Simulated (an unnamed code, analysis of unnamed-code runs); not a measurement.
# H_O in SiO2 (P3_121): configuration coordinates (+1/0)

How strongly does a change of charge at H_O couple to the lattice of SiO2 (P3_121)? We take a cell of 72 host atoms with 1 O taken out and 1 H put in, with the states relaxed beforehand.

Main program and level: unnamed code; plane-wave PAW DFT, r2SCAN; two charge states of a defect supercell on the line between their minima, with what follows for optical transitions and capture.

Most raw output is cut from this account.

## Step 1: Starting point

The cell holds 72 atoms: 24 Si, 47 O and 1 H. Cell: a = 9.839 Å, b = 9.839 Å, c = 10.832 Å, α = 90.0°, β = 90.0°, γ = 120.0°. It derives from SiO2 (space group P3_121). Nearest the centre at fractional (0.293, 0.428, 0.559): H18 at 0.37 Å, Si12 at 1.72 Å, Si28 at 1.85 Å, O13 at 2.54 Å, O32 at 2.73 Å, O7 at 2.79 Å, O17 at 2.80 Å, O6 at 2.87 Å.

Screening for the image-charge correction: ε∞ = (2.48, 2.48, 2.52), ε0 = (4.62, 4.62, 4.84), from a response run on this crystal (DFPT, PBEsol) at that run's own cell.

The cell's shortest repeat is 9.8 Å.

Found beforehand by place-levels on the two relaxed states: the level (+1/0) lies 4.12 eV above the valence top of a gap of 6.60 eV (r2SCAN).

## Step 2: Charge 0 at its own minimum

This point is the zero of the line: the relaxed structure of the state that holds the electron.

cc1.q0_M1.l0/input.yaml

```yaml
crystal:
  lattice:
    - [9.83930784, 0.0, 0.0]
    - [-4.91965392, 8.52109054, 0.0]
    - [0.0, 0.0, 10.83216049]
  atoms:
    - { symbol: Si, position: [0.23699658445, 0.00191348199, 0.16365841087] }
    - { symbol: Si, position: [0.00414459942, 0.2291919398, 0.33111009529] }
[... 3 atom lines left out ...]
    - { symbol: O, position: [0.43276241368, 0.26588894686, 0.44176085386] }
    - { symbol: O, position: [0.13883911908, 0.19475741562, 0.38136566287] }
    - { symbol: O, position: [0.07115171336, 0.36186258043, 0.2240731496] }
[... 1 atom line left out ...]
    - { symbol: Si, position: [0.23346492065, 0.00686420144, 0.66576525246] }
    - { symbol: Si, position: [-0.00041621635, 0.23552875751, 0.83629990823] }
    - { symbol: Si, position: [0.27462531097, 0.26270502315, 0.48902927453] }
    - { symbol: O, position: [0.20663717647, 0.14303356457, 0.6076599605] }
    - { symbol: O, position: [0.36415466334, 0.07402362573, 0.77396984933] }
    - { symbol: O, position: [0.43217332913, 0.29851653677, 0.93916077217] }
    - { symbol: O, position: [0.13898730431, 0.21222212995, 0.89123730174] }
    - { symbol: O, position: [0.06265716131, 0.37445080331, 0.73466165383] }
    - { symbol: H, position: [0.27490965187, 0.44770046759, 0.57410044339] }
    - { symbol: Si, position: [0.23245668677, 0.49999178402, 0.16622542074] }
[... 3 atom lines left out ...]
    - { symbol: O, position: [0.35976252346, 0.57261167846, 0.27658241342] }
    - { symbol: O, position: [0.42194362514, 0.78769924966, 0.44858125133] }
    - { symbol: O, position: [0.13419684331, 0.70933098234, 0.39282849151] }
[... 2 atom lines left out ...]
    - { symbol: Si, position: [0.22293358043, 0.51400776151, 0.67642255281] }
[... 1 atom line left out ...]
    - { symbol: Si, position: [0.26158892884, 0.77146772035, 0.50319127734] }
    - { symbol: O, position: [0.19519981939, 0.64992341754, 0.61832393466] }
    - { symbol: O, position: [0.35824641159, 0.57922738873, 0.78127807815] }
[... 5 atom lines left out ...]
    - { symbol: Si, position: [0.510230005, 0.22427590312, 0.32790343485] }
[... 3 atom lines left out ...]
    - { symbol: O, position: [0.93986444235, 0.2897010039, 0.4445935764] }
[... 4 atom lines left out ...]
    - { symbol: Si, position: [0.50149291894, 0.23488205901, 0.83246196098] }
    - { symbol: Si, position: [0.77421745327, 0.26335955153, 0.49679644437] }
[... 1 atom line left out ...]
    - { symbol: O, position: [0.86987788169, 0.0738148098, 0.77315190187] }
[... 2 atom lines left out ...]
    - { symbol: O, position: [0.57649980877, 0.3631708002, 0.72338593968] }
[... 2 atom lines left out ...]
    - { symbol: Si, position: [0.49441729795, 0.73349620791, 0.33717991515] }
[... 4 atom lines left out ...]
    - { symbol: O, position: [0.62878039314, 0.70370907556, 0.39368110826] }
[... 2 atom lines left out ...]
    - { symbol: Si, position: [0.73733468653, 0.4966576408, 0.66221330822] }
    - { symbol: Si, position: [0.49990374185, 0.73940139964, 0.83711042818] }
    - { symbol: Si, position: [0.76240889726, 0.76224689031, 0.4991721611] }
    - { symbol: O, position: [0.70402837255, 0.62771568864, 0.60359523231] }
[... 2 atom lines left out ...]
    - { symbol: O, position: [0.63199417844, 0.70556068388, 0.89245119713] }
    - { symbol: O, position: [0.57345040948, 0.86971593103, 0.72916935308] }
    - { symbol: O, position: [0.79100383315, 0.92304062381, 0.56117869387] }
  host:
    repeats: [2, 2, 2]
    atoms:
      - { symbol: Si, position: [0.46890529, 0.0, 0.33333333] }
      - { symbol: Si, position: [0.0, 0.46890529, 0.66666667] }
      # ... 7 more atoms of the perfect host
basis:
  ecutwfc: 500
  xc_grid: 2
hamiltonian:
  xc: r2scan
kpoints:
  mp_grid: { grid: [1, 1, 1] }
magnetization:
  spin_polarized: true
  initial_magnetization: 1
  spin_locking: { lock_magnetization: hard }
scf:
  occupations: { method: fermi_dirac, width: 0.01 }
  max_iter: 100
output:
  forces: true
  charged_corrections:
    epsilon: [2.48, 2.48, 2.52]
    static_epsilon: [4.62, 4.62, 4.84]
    defect_position: [0.293448, 0.428007, 0.558907]
  eigenvalues: true
checkpoint:
  read: "../q0_M1.relax_smeared.run"
  write: "../cc1.q0_M1.l0.run"
  compress: false
  write_wavefunctions: false
  write_every: 100000
```

Started as:

```console
> dft run input.yaml --threads 4 --pin off --max-ram 14131MiB --backend cpu --events-out ev --progress --plain --runs-dir out
```

Run time: 14 s. Hardware: 4 threads of Arm Neoverse V1, shared host; peak memory 2 GiB; 54 s of CPU time.

## Step 3: Single points along the line

The two minima differ in many coordinates; the straight line between them reduces these to one, along which both energy curves can be drawn. Points beyond both ends test how harmonic the wells are.

Structures on the straight line R(λ) = R₀ + λ (R₁ − R₀), with the centre of mass held: λ = 0 is the minimum of charge 0, λ = 1 that of charge +1. Each run starts from a saved state.

One of them, charge +1, at λ = -0.6:

cc1.qp1.lm0.6/input.yaml differs from cc1.q0_M1.l0/input.yaml in the positions (at λ = -0.6) and in:

```yaml
total_charge: 1
output:
  forces: true
  charged_corrections:
    epsilon: [2.48, 2.48, 2.52]
    static_epsilon: [4.62, 4.62, 4.84]
    defect_position: [0.293448, 0.428007, 0.558907]
checkpoint:
  read: "../qp1.relax_smeared.run"
  write: "../cc1.qp1.lm0.6.run"
  compress: false
  write_wavefunctions: false
  write_every: 100000
```

Left out against it: magnetization.

The job ended after 16 s (4 threads; peak memory 1.4 GiB).

One of them, charge 0, moment 1, at λ = -0.6:

The input cc1.q0_M1.lm0.6/input.yaml has the atoms of cc1.qp1.lm0.6/input.yaml; these sections differ:

```yaml
magnetization:
  spin_polarized: true
  initial_magnetization: 1
  spin_locking: { lock_magnetization: hard }
checkpoint:
  read: "../q0_M1.relax_smeared.run"
  write: "../cc1.q0_M1.lm0.6.run"
  compress: false
  write_wavefunctions: false
  write_every: 100000
```

Left out against it: total_charge.

Elapsed: 37 s, on 4 threads; peak memory 2.2 GiB.

All points, each state counted from its own lowest energy (eV):

```tsv
λ	Q (amu½ Å)	charge +1	charge 0, moment 1
-0.6	-3.110	3.7520	0.7331
-0.3	-1.555	2.4842	0.1704
0	0.000	1.4953	0.0000
0.33	1.711	0.6973	0.1726
0.67	3.473	0.1799	0.6404
1	5.184	0.0000	1.2983
1.3	6.739	0.1734	1.9172 *
1.6	8.294	0.7546	2.6187 *
```

A star marks a point that may lie on another electronic state: levels at the Fermi energy are partly filled, the spin density has changed much against the state's minimum, or the energy drops under the curve of the other points.

The 16 points took 7.1 min together, 16 s each at the median.

On a common scale the upper curve is charge +1 with an electron at the conduction bottom, so its minimum is set 2.48 eV (gap less level) over that of charge 0.

## Step 4: The curves put together

Each curve is fitted by a parabola E = ½ Ω² Q² through its own minimum; ħΩ is the phonon energy of the one effective mode and S = relaxation energy / ħΩ its Huang–Rhys factor.

Starred points are left out of the fits.

ΔQ = 5.184 amu½ Å, ΔR = 1.291 Å, so the mode's mass is 16.1 amu. Point groups read at 0.1 Å tolerance: 1 (lower state), 1 (upper state).

```tsv
state	ħΩ (meV)	relaxation energy (eV)	S	largest miss of the parabola (meV)
charge +1	21.5	1.495	69.70	222.1
charge 0, moment 1	20.8	1.298	62.33	231.2
```

The fit is rough: for the upper state it misses by up to 222 meV, the two points next to the minimum give ħΩ = 23 meV, and relaxation energy and ΔQ alone give 22 meV; for the lower state it misses by up to 231 meV, the two points next to the minimum give ħΩ = 23 meV, and relaxation energy and ΔQ alone give 20 meV.

Move from the lower to the upper state's minimum by atom:

```tsv
atom	x (Å)	y (Å)	z (Å)	size
O31	0.326	-0.258	-0.295	0.510
H18	0.342	-0.299	-0.051	0.457
O6	-0.219	0.292	-0.026	0.366
O7	-0.188	0.188	0.205	0.336
O17	0.200	-0.158	-0.150	0.296
O43	-0.236	0.014	0.139	0.274
O5	-0.206	0.057	0.147	0.259
O32	0.188	-0.090	-0.117	0.239
O42	-0.204	0.078	-0.059	0.226
Si28	0.174	-0.130	-0.033	0.220
O36	0.072	-0.171	0.107	0.214
Si38	-0.167	0.093	0.037	0.195
```

## Step 5: Vertical changes of charge, corrected

In an optical transition the ions can't follow, so only the electrons screen the change of charge; place-levels corrects the end points with that in mind.

cc1.vertical.yaml

```yaml
host:
  run: host.point.run
states: [qp1.point.run, q0_M1.point.run]
geometry_from:
  qp1.point.run: qp1.relax_smeared.run
  q0_M1.point.run: q0_M1.relax_smeared.run
  host.point.run: host.relax.run
  cc1.qp1.l1.run: qp1.relax_smeared.run
  cc1.q0_M1.l0.run: q0_M1.relax_smeared.run
chemical_potentials:
  O:
    energy: -565.983079
    dataset: "<sha256 of the dataset>"
  H:
    energy: -15.945667
    dataset: "<sha256 of the dataset>"
epsilon: [2.48, 2.48, 2.52]
static_epsilon: [4.62, 4.62, 4.84]
vertical:
  - { from: cc1.qp1.l1.run, to: cc1.q0_M1.l1.run, alignment: { sites: { defect_position: [0.293448, 0.428007, 0.558907] } } }
  - { from: cc1.q0_M1.l0.run, to: cc1.qp1.l0.run, alignment: { sites: { defect_position: [0.293448, 0.428007, 0.558907] } } }
```

Started as:

```console
> dft place-levels cc1.vertical.yaml -- --threads 4 --pin off --max-ram 14131MiB
```

Elapsed: 0.37 s, on 4 threads.

Vertical changes of charge, corrected (eV). The first two columns give the cost with the electron taken from or given to that edge; the vertical level is the first column, with its sign turned where an electron leaves. One-particle levels count from the valence top, with their correction in brackets; a star marks one that the program finds not clear of the host's bands.

```tsv
charges	cost, electron at the valence top	cost, electron at the conduction bottom	correction	one-particle level, first charge	second charge
+1 to 0	5.78	-0.82	0.03	4.49 (-0.75)	7.17 (+0.81) *
0 to +1	-2.25	4.35	0.71	3.73 (+0.06)	1.04 (-1.49)
```

## Step 6: Results

```
level (plus 1/0) above the valence top : 4.12 eV
ΔQ                                     : 5.18 amu½ Å
relaxation energy of charge plus 1     : 1.50 eV
relaxation energy of charge 0          : 1.30 eV
effective phonon of charge 0           : 21 meV
Huang–Rhys factor of charge 0          : 62.3
vertical level, plus 1 to 0            : 5.78 eV above the valence top
vertical level, 0 to plus 1            : 2.25 eV above the valence top
```

In words: A change of charge +1/0 moves the atoms by ΔQ = 5.18 amu½ Å and the cell's lattice takes up 1.50 eV (charge +1) and 1.30 eV (charge 0). From the lower to the upper state's minimum the largest moves are 0.37 to 0.51 Å, by 2 O and 1 H atoms, 0.4 to 2.9 Å from the defect's centre. One parabola misses the points of the lower curve by much, through anharmonicity or a point on another state, so phonon energy and S are rough. From the cell's curves alone, an electron falling from the conduction bottom emits at 1.18 eV, and lifting it back takes 3.98 eV. For 0 to +1, the corrected one-particle levels (3.73 and 1.04 eV) miss the vertical level from total energies (2.25 eV) by up to 1.48 eV; r2SCAN's curvature in the occupation and the error of the finite-size corrections both go into that miss. With the corrections the emission is 0.82 eV, not 1.18: the difference comes from what the ions beyond the cell would take up later and the corrections and alignments at the two structures. Ions beyond the cell can't answer the change of charge, so relaxation energies and S on the line, which come from uncorrected cell energies, are too small in ionic hosts, in small cells by a factor that can pass two. The runs told in this session's steps took 7.1 min of wall time together, on 4 threads. Limits: sampling at the zone centre alone can move energies of charged and open-shell states by tenths of an eV or more in cells of this size; r2SCAN makes the gap too small and tends to spread out bound carriers.

[Logs are printed without paths, hosts, clocks, repeated set-up lines and the standing remarks that a program may print on its own settings, such as how far it seeks lower states.]

[Hosts, paths, dates, database ids (printed as entryN), source tags and the programs' standing remarks are cut or masked in the printed files.]

[For some hosts the program warned that the k-mesh of the response run may be too coarse for force constants and the static dielectric constant; such warnings are not shown here.]
